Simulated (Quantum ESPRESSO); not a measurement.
# MgCr2O4: which magnetic order is lowest, part 2 of 2

A self-consistent run ends on one state, which hangs on the start. Several orders of MgCr2O4 are started in Quantum ESPRESSO and their energies compared.

Quantum ESPRESSO 7.5; PBE with U = 3.5 eV on Cr d (ortho-atomic projectors); plane waves with GBRV 1.5 PBE potentials, no spin-orbit coupling.

So far, absolute magnetization (μB): step 2 (start 1: ferro ++++) 12.6.

### 3. Run 2, typed as antiferro ++−−

Contents of pw.in:

```
&CONTROL
  calculation = 'scf'
  prefix = 'pwscf'
  outdir = './tmp'
  pseudo_dir = './pseudo'
  disk_io = 'nowf'
/
&SYSTEM
  ibrav = 0
  celldm(1) = 8
  nat = 14
  ntyp = 4
  ecutwfc = 40
  ecutrho = 280
  nbnd = 80
  occupations = 'smearing'
  smearing = 'fd'
  degauss = 0.00734986
  nspin = 2
  starting_magnetization(1) = 0
  starting_magnetization(2) = 0.2143
  starting_magnetization(3) = -0.2143
  starting_magnetization(4) = 0
/
&ELECTRONS
  conv_thr = 2.8d-08
  electron_maxstep = 150
  mixing_beta = 0.3
/
ATOMIC_SPECIES
Mg     24.3050 mg_pbe_v1.4.uspp.F.UPF
Cr1    51.9961 cr_pbe_v1.5.uspp.F.UPF
Cr2    51.9961 cr_pbe_v1.5.uspp.F.UPF
O      15.9990 o_pbe_v1.2.uspp.F.UPF
CELL_PARAMETERS alat
  -0.6958904643146    0.6958904643146    0.9822760963440
   0.6958904643146   -0.6958904643146    0.9822760963440
   0.6958904643146    0.6958904643146   -0.9822760963440
ATOMIC_POSITIONS crystal
Mg      0.7500000000    0.2500000000    0.5000000000
Mg      0.0000000000    0.0000000000    0.0000000000
Cr1     0.3750000000    0.6250000000    0.7500000000
Cr1     0.3750000000    0.1250000000    0.7500000000
Cr2     0.8750000000    0.6250000000    0.2500000000
Cr2     0.3750000000    0.6250000000    0.2500000000
O       0.1348000000    0.8665000000    0.2683000000
O       0.6165000000    0.8482000000    0.2317000000
O       0.5982000000    0.8665000000    0.7317000000
O       0.6165000000    0.3848000000    0.7683000000
O       0.6152000000    0.3835000000    0.2317000000
O       0.1335000000    0.8652000000    0.7317000000
O       0.1518000000    0.3835000000    0.7683000000
O       0.1335000000    0.4018000000    0.2683000000
K_POINTS automatic
8 8 8 0 0 0
HUBBARD {ortho-atomic}
U Cr1-3d 3.5000
U Cr2-3d 3.5000
```

The run is started by

```bash
OMP_NUM_THREADS=1 mpirun -n 8 pw.x -nk 8 -in pw.in > pw.out
```

The log of the run:

```text
[banner, memory and clock lines left out]
Program PWSCF v.7.5 starts

     Message from routine setup:
     using ibrav=0 with symmetry is DISCOURAGED, use correct ibrav instead

     bravais-lattice index     =            0
     lattice parameter (alat)  =       8.0000  a.u.
     unit-cell volume          =     974.1937 (a.u.)^3
     number of atoms/cell      =           14
     number of atomic types    =            4
     number of electrons       =       124.00
     number of Kohn-Sham states=           80
     kinetic-energy cutoff     =      40.0000  Ry
     charge density cutoff     =     280.0000  Ry
     scf convergence threshold =      2.8E-08
     mixing beta               =       0.3000
     number of iterations used =            8  plain     mixing
     Exchange-correlation= SLA  PW   PBE  PBE
                           (   1   4   3   4   0   0   0)
     Hubbard projectors: ortho-atomic
     Hubbard parameters of DFT+U (Dudarev formulation) in eV:
     U(Cr1-3d) =  3.5000
     U(Cr2-3d) =  3.5000

     Internal variables: lda_plus_u =T, lda_plus_u_kind = 0

     Internal variables: orbital_resolved =F, hub_pot_fix =F, apply_U = F

     celldm(1)=   8.000000  celldm(2)=   0.000000  celldm(3)=   0.000000
     celldm(4)=   0.000000  celldm(5)=   0.000000  celldm(6)=   0.000000

     crystal axes: (cart. coord. in units of alat)
               a(1) = (  -0.695890   0.695890   0.982276 )
               a(2) = (   0.695890  -0.695890   0.982276 )
               a(3) = (   0.695890   0.695890  -0.982276 )

     reciprocal axes: (cart. coord. in units 2 pi/alat)
               b(1) = ( -0.000000  0.718504  0.509022 )
               b(2) = (  0.718504 -0.000000  0.509022 )
               b(3) = (  0.718504  0.718504  0.000000 )

     PseudoPot. # 1 for Mg read from file:
     mg_pbe_v1.4.uspp.F.UPF
     Pseudo is Ultrasoft, Zval = 10.0

     PseudoPot. # 2 for Cr read from file:
     cr_pbe_v1.5.uspp.F.UPF
     Pseudo is Ultrasoft + core correction, Zval = 14.0

     PseudoPot. # 3 for Cr read from file:
     cr_pbe_v1.5.uspp.F.UPF
     Pseudo is Ultrasoft + core correction, Zval = 14.0

     PseudoPot. # 4 for O  read from file:
     o_pbe_v1.2.uspp.F.UPF
     Pseudo is Ultrasoft + core correction, Zval =  6.0

     atomic species   valence    mass     pseudopotential
     Mg               10.00    24.30500     Mg( 1.00)
     Cr1              14.00    51.99610     Cr( 1.00)
     Cr2              14.00    51.99610     Cr( 1.00)
     O                 6.00    15.99900     O ( 1.00)

     Starting magnetic structure
     atomic species   magnetization
     Mg              0.000
     Cr1             0.214
     Cr2            -0.214
     O               0.000

      4 Sym. Ops., with inversion, found ( 2 have fractional translation)

   Cartesian axes

     site n.     atom                  positions (alat units)
         1        Mg     tau(   1) = (   0.0000000   0.6958905   0.4911380  )
         2        Mg     tau(   2) = (   0.0000000   0.0000000   0.0000000  )
         3        Cr1    tau(   3) = (   0.6958905   0.3479452   0.2455690  )
         4        Cr1    tau(   4) = (   0.3479452   0.6958905  -0.2455690  )
         5        Cr2    tau(   5) = (   0.0000000   0.3479452   1.2278451  )
         6        Cr2    tau(   6) = (   0.3479452   0.0000000   0.7367071  )
         7        O      tau(   7) = (   0.6958905  -0.3224756   0.7200084  )
         8        O      tau(   8) = (   0.3224756   0.0000000   1.2111464  )
         9        O      tau(   9) = (   0.6958905   0.3224756   0.7200084  )
        10        O      tau(  10) = (   0.3734148   0.6958905   0.2288703  )
        11        O      tau(  11) = (   0.0000000   0.3224756   0.7534058  )
        12        O      tau(  12) = (   1.0183661   0.0000000   0.2622677  )
        13        O      tau(  13) = (   0.6958905   0.3734148  -0.2288703  )
        14        O      tau(  14) = (   0.3734148   0.0000000   0.2622677  )

     number of k points=   150  Fermi-Dirac smearing, width (Ry)=  0.0073

     Number of k-points >= 100: set verbosity='high' to print them.

     Dense  grid:    77121 G-vectors     FFT dimensions: (  60,  60,  60)

     Smooth grid:    33367 G-vectors     FFT dimensions: (  48,  48,  48)

     Check: negative core charge=   -0.000007
     Generating pointlists ...
     new r_m :   0.1882 (alat units)  1.5058 (a.u.) for type    1
     new r_m :   0.1958 (alat units)  1.5665 (a.u.) for type    2
     new r_m :   0.1958 (alat units)  1.5665 (a.u.) for type    3
     new r_m :   0.1882 (alat units)  1.5058 (a.u.) for type    4

     Initial potential from superposition of free atoms

     starting charge     119.3995, renormalised to     124.0000

     STARTING HUBBARD OCCUPATIONS:

     =================== HUBBARD OCCUPATIONS ===================
     ------------------------ ATOM    3 ------------------------
     Tr[ns(  3)] (up, down, total) =   3.40000  0.00000  3.40000
     Atomic magnetic moment for atom   3 =   3.40000
     [... lines left out ...]
     ------------------------ ATOM    4 ------------------------
     Tr[ns(  4)] (up, down, total) =   3.40000  0.00000  3.40000
     Atomic magnetic moment for atom   4 =   3.40000
     [... lines left out ...]
     ------------------------ ATOM    5 ------------------------
     Tr[ns(  5)] (up, down, total) =   0.00000  3.40000  3.40000
     Atomic magnetic moment for atom   5 =  -3.40000
     [... lines left out ...]
     ------------------------ ATOM    6 ------------------------
     Tr[ns(  6)] (up, down, total) =   0.00000  3.40000  3.40000
     Atomic magnetic moment for atom   6 =  -3.40000
     [... lines left out ...]
     Number of occupied Hubbard levels =   13.6000

     Atomic wfc used for Hubbard projectors are orthogonalized

     Starting wfcs are   82 randomized atomic wfcs

     Self-consistent Calculation

     iteration #  1     ecut=    40.00 Ry     beta= 0.30
     Davidson diagonalization with overlap
     ethr =  1.00E-02,  avg # of iterations =  5.0

     =================== HUBBARD OCCUPATIONS ===================
     ------------------------ ATOM    3 ------------------------
     Tr[ns(  3)] (up, down, total) =   3.32557  0.34696  3.67253
     Atomic magnetic moment for atom   3 =   2.97861
     [... lines left out ...]
     ------------------------ ATOM    4 ------------------------
     Tr[ns(  4)] (up, down, total) =   3.32557  0.34696  3.67253
     Atomic magnetic moment for atom   4 =   2.97861
     [... lines left out ...]
     ------------------------ ATOM    5 ------------------------
     Tr[ns(  5)] (up, down, total) =   0.34695  3.32561  3.67256
     Atomic magnetic moment for atom   5 =  -2.97866
     [... lines left out ...]
     ------------------------ ATOM    6 ------------------------
     Tr[ns(  6)] (up, down, total) =   0.34695  3.32561  3.67256
     Atomic magnetic moment for atom   6 =  -2.97866
     [... lines left out ...]
     Number of occupied Hubbard levels =   14.6902

     negative rho (up, down):  2.412E-03 2.412E-03

     total energy              =   -1211.02702172 Ry
     estimated scf accuracy    <       3.95186474 Ry

     total magnetization       =    -0.00 Bohr mag/cell
     absolute magnetization    =    12.29 Bohr mag/cell

     iteration #  2     ecut=    40.00 Ry     beta= 0.30
     Davidson diagonalization with overlap
     ethr =  3.19E-03,  avg # of iterations =  2.0

     negative rho (up, down):  4.803E-03 4.802E-03

     total energy              =   -1211.57198695 Ry
     estimated scf accuracy    <       0.45907823 Ry

     total magnetization       =     0.00 Bohr mag/cell
     absolute magnetization    =    12.61 Bohr mag/cell

     [... further iterations left out ...]

     iteration # 12     ecut=    40.00 Ry     beta= 0.30
     Davidson diagonalization with overlap
     ethr =  1.54E-10,  avg # of iterations =  2.0

     negative rho (up, down):  1.083E-02 1.083E-02

     total energy              =   -1211.63064095 Ry
     estimated scf accuracy    <       0.00000005 Ry

     total magnetization       =     0.00 Bohr mag/cell
     absolute magnetization    =    12.62 Bohr mag/cell

     iteration # 13     ecut=    40.00 Ry     beta= 0.30
     Davidson diagonalization with overlap
     ethr =  4.17E-11,  avg # of iterations =  2.0

     negative rho (up, down):  1.083E-02 1.083E-02

     Magnetic moment per site  (integrated on atomic sphere of radius R)
     atom   1 (R=0.188)  charge=  8.0603  magn=  0.0000
     atom   2 (R=0.188)  charge=  8.0603  magn=  0.0000
     atom   3 (R=0.196)  charge= 10.9526  magn=  2.4922
     atom   4 (R=0.196)  charge= 10.9526  magn=  2.4922
     atom   5 (R=0.196)  charge= 10.9526  magn= -2.4922
     atom   6 (R=0.196)  charge= 10.9526  magn= -2.4922
     atom   7 (R=0.188)  charge=  5.4047  magn=  0.0061
     atom   8 (R=0.188)  charge=  5.4047  magn=  0.0061
     atom   9 (R=0.188)  charge=  5.4047  magn= -0.0061
     atom  10 (R=0.188)  charge=  5.4047  magn= -0.0061
     atom  11 (R=0.188)  charge=  5.4047  magn=  0.0061
     atom  12 (R=0.188)  charge=  5.4047  magn= -0.0061
     atom  13 (R=0.188)  charge=  5.4047  magn= -0.0061
     atom  14 (R=0.188)  charge=  5.4047  magn=  0.0061

     End of self-consistent calculation

     =================== HUBBARD OCCUPATIONS ===================
     ------------------------ ATOM    3 ------------------------
     Tr[ns(  3)] (up, down, total) =   3.56910  0.56734  4.13644
     Atomic magnetic moment for atom   3 =   3.00176
     [... lines left out ...]
     ------------------------ ATOM    4 ------------------------
     Tr[ns(  4)] (up, down, total) =   3.56910  0.56734  4.13644
     Atomic magnetic moment for atom   4 =   3.00176
     [... lines left out ...]
     ------------------------ ATOM    5 ------------------------
     Tr[ns(  5)] (up, down, total) =   0.56734  3.56910  4.13644
     Atomic magnetic moment for atom   5 =  -3.00176
     [... lines left out ...]
     ------------------------ ATOM    6 ------------------------
     Tr[ns(  6)] (up, down, total) =   0.56734  3.56910  4.13644
     Atomic magnetic moment for atom   6 =  -3.00176
     [... lines left out ...]
     Number of occupied Hubbard levels =   16.5458

     Number of k-points >= 100: set verbosity='high' to print the bands.

     the Fermi energy is    11.0403 ev

!    total energy              =   -1211.63064146 Ry
     estimated scf accuracy    <          8.9E-09 Ry
     smearing contrib. (-TS)   =      -0.00000001 Ry
     internal energy E=F+TS    =   -1211.63064146 Ry

     The total energy is F=E-TS. E is the sum of the following terms:
     one-electron contribution =    -618.96179656 Ry
     hartree contribution      =     364.07709438 Ry
     xc contribution           =    -183.33026301 Ry
     ewald contribution        =    -773.88807551 Ry
     Hubbard energy            =       0.47239924 Ry

     total magnetization       =    -0.00 Bohr mag/cell
     absolute magnetization    =    12.62 Bohr mag/cell

     convergence has been achieved in  13 iterations
```

Elapsed: 8.4 min, on 8 MPI ranks of Arm Neoverse V1, shared host; peak memory 3.3 GiB; 68 min of CPU time.

Spin moment in the atom's sphere by atom:

```
atom  spin moment in the atom's sphere (μB)
 Mg1                                   0.00
 Mg2                                   0.00
 Cr3                                   2.49
 Cr4                                   2.49
 Cr5                                  -2.49
 Cr6                                  -2.49
  O7                                   0.01
  O8                                   0.01
  O9                                  -0.01
 O10                                  -0.01
 O11                                   0.01
 O12                                  -0.01
 O13                                  -0.01
 O14                                   0.01
```

This step gave:

```
smearing term TS       : 1.12e-7 eV
magnetization          : 0 μB
absolute magnetization : 12.62 μB
final state            : antiferromagnetic
```

### 4. Start 3: ferri +++−

pw.in, as its differences from that of step 3:

```diff
@@ -14,3 +14,3 @@
   ecutrho = 280
-  nbnd = 80
+  nbnd = 83
   occupations = 'smearing'
@@ -43,3 +43,3 @@
 Cr1     0.3750000000    0.1250000000    0.7500000000
-Cr2     0.8750000000    0.6250000000    0.2500000000
+Cr1     0.8750000000    0.6250000000    0.2500000000
 Cr2     0.3750000000    0.6250000000    0.2500000000
```

The log of the run:

```text
     [... lines left out ...]
Program PWSCF v.7.5 starts
     [... lines left out ...]
     number of atoms/cell      =           14
     [... lines left out ...]
     number of electrons       =       124.00
     number of Kohn-Sham states=           83
     kinetic-energy cutoff     =      40.0000  Ry
     charge density cutoff     =     280.0000  Ry
     scf convergence threshold =      2.8E-08
     [... lines left out ...]
      4 Sym. Ops., with inversion, found ( 2 have fractional translation)
     [... lines left out ...]
     number of k points=   150  Fermi-Dirac smearing, width (Ry)=  0.0073
     [... lines left out ...]
     iteration # 13     ecut=    40.00 Ry     beta= 0.30
     [... lines left out ...]
     Magnetic moment per site  (integrated on atomic sphere of radius R)
     atom   1 (R=0.188)  charge=  8.0603  magn=  0.0021
     atom   2 (R=0.188)  charge=  8.0603  magn=  0.0021
     atom   3 (R=0.196)  charge= 10.9549  magn=  2.5081
     atom   4 (R=0.196)  charge= 10.9549  magn=  2.5082
     atom   5 (R=0.196)  charge= 10.9549  magn=  2.5081
     atom   6 (R=0.196)  charge= 10.9499  magn= -2.4752
     atom   7 (R=0.188)  charge=  5.4048  magn= -0.0084
     atom   8 (R=0.188)  charge=  5.4048  magn= -0.0081
     atom   9 (R=0.188)  charge=  5.4048  magn= -0.0084
     atom  10 (R=0.188)  charge=  5.4045  magn= -0.0205
     atom  11 (R=0.188)  charge=  5.4048  magn= -0.0084
     atom  12 (R=0.188)  charge=  5.4045  magn= -0.0205
     atom  13 (R=0.188)  charge=  5.4048  magn= -0.0084
     atom  14 (R=0.188)  charge=  5.4048  magn= -0.0081
     [... lines left out ...]
     Tr[ns(  3)] (up, down, total) =   3.57731  0.55856  4.13588
     [... lines left out ...]
     Tr[ns(  4)] (up, down, total) =   3.57731  0.55850  4.13581
     [... lines left out ...]
     Tr[ns(  5)] (up, down, total) =   3.57731  0.55856  4.13588
     [... lines left out ...]
     Tr[ns(  6)] (up, down, total) =   0.57649  3.56020  4.13669
     [... lines left out ...]
     the Fermi energy is    11.0738 ev
!    total energy              =   -1211.62877003 Ry
     estimated scf accuracy    <          7.2E-09 Ry
     smearing contrib. (-TS)   =      -0.00000001 Ry
     [... lines left out ...]
     total magnetization       =     6.00 Bohr mag/cell
     absolute magnetization    =    12.62 Bohr mag/cell
     convergence has been achieved in  13 iterations
```

The job ended after 8.9 min (8 MPI ranks; peak memory 3.4 GiB).

Spin moment in the atom's sphere by atom:

```
atom  spin moment in the atom's sphere (μB)
 Mg1                                   0.00
 Mg2                                   0.00
 Cr3                                   2.51
 Cr4                                   2.51
 Cr5                                   2.51
 Cr6                                  -2.48
  O7                                  -0.01
  O8                                  -0.01
  O9                                  -0.01
 O10                                  -0.02
 O11                                  -0.01
 O12                                  -0.02
 O13                                  -0.01
 O14                                  -0.01
```

Read from the output:

| Property | Result |
| --- | --- |
| smearing term TS | 1.54e-7 eV |
| magnetization | 6 μB |
| absolute magnetization | 12.62 μB |
| final state | ferrimagnetic |

### 5. The states side by side

An order is kept where moments of 0.15 μB or more survive with the typed signs; meshes match where a doubled cell samples the same k points as the first cell.

Ferrimagnetic means that a moment over 0.15 μB on a transition or rare-earth metal, induced ones included, opposes the net moment. Orders:

```
         start        final state  typed order kept  energy over the lowest (meV a seeded atom)  largest site moment (μB)  net moment (μB a cell of the first run)  mesh matched  CPU time (s)
    ferro ++++      ferromagnetic               yes                                        26.6                     2.524                                       12           yes          1722
antiferro ++--  antiferromagnetic               yes                                           0                     2.492                                        0           yes          4054
    ferri +++-      ferrimagnetic               yes                                       6.366                     2.508                                        6           yes          4255
```

### 6. Occupations of the corrected shells in the lowest state

Occupations of the Hubbard shells:

```
block  type  shell  spin  electrons             occupation numbers
    3   Cr1     3d    up      3.569  0.290 0.303 0.991 0.992 0.994
    3   Cr1     3d  down     0.5673  0.055 0.055 0.056 0.198 0.204
    4   Cr1     3d    up      3.569  0.290 0.303 0.991 0.992 0.994
    4   Cr1     3d  down     0.5673  0.055 0.055 0.056 0.198 0.204
    5   Cr2     3d    up     0.5673  0.055 0.055 0.056 0.198 0.204
    5   Cr2     3d  down      3.569  0.290 0.303 0.991 0.992 0.994
    6   Cr2     3d    up     0.5673  0.055 0.055 0.056 0.198 0.204
    6   Cr2     3d  down      3.569  0.290 0.303 0.991 0.992 0.994
```

### 7. What came out

| Quantity | Value |
| --- | --- |
| lowest state found | antiferromagnetic (from antiferro ++--) |
| largest site moment | 2.49 μB |
| next state with moments | ferrimagnetic, 6.37 meV a seeded atom higher |

**Reading.** Only these 3 starts were compared; other wavevectors, canted and longer-period orders were not. A computed site moment is spin alone and hangs on the region that is counted: the program's spheres do not touch and miss the tail of the moment. Measured moments hold any orbital part as well, and belong to the order of the sample, which need not be the order of this run. Energies are free energies at an electronic temperature of 1160 K, which lowers moments and differences where the moments are itinerant.

Comparison with the measured values:

| quantity | measured | in the sphere | projected shell |
| --- | --- | --- | --- |
| moment (Cr) (μB) | 2.08 | 2.49 (+19.8 %) | 3.00 (+44.3 %) |

Measured values from arxiv:1803.01703 (2018).

How well it matches: For the moment, of the levels listed nearest comes in the sphere (+19.8 %) and farthest projected shell (+44.3 %). No cell relaxation is part of this session.

[Logs and program files are shortened in this print: banners, set-up blocks, solver, clock and traceback lines can be left out without a mark of their own.]

[Logs are printed without paths, hosts, clocks, repeated set-up lines and the standing remarks that a program may print on its own settings, such as how far it seeks lower states.]

[Hosts, paths, dates, database ids (printed as entryN), source tags and the programs' standing remarks are cut or masked in the printed files.]

[Where a cell is said to come from a database of computed structures, the database is the Materials Project.]
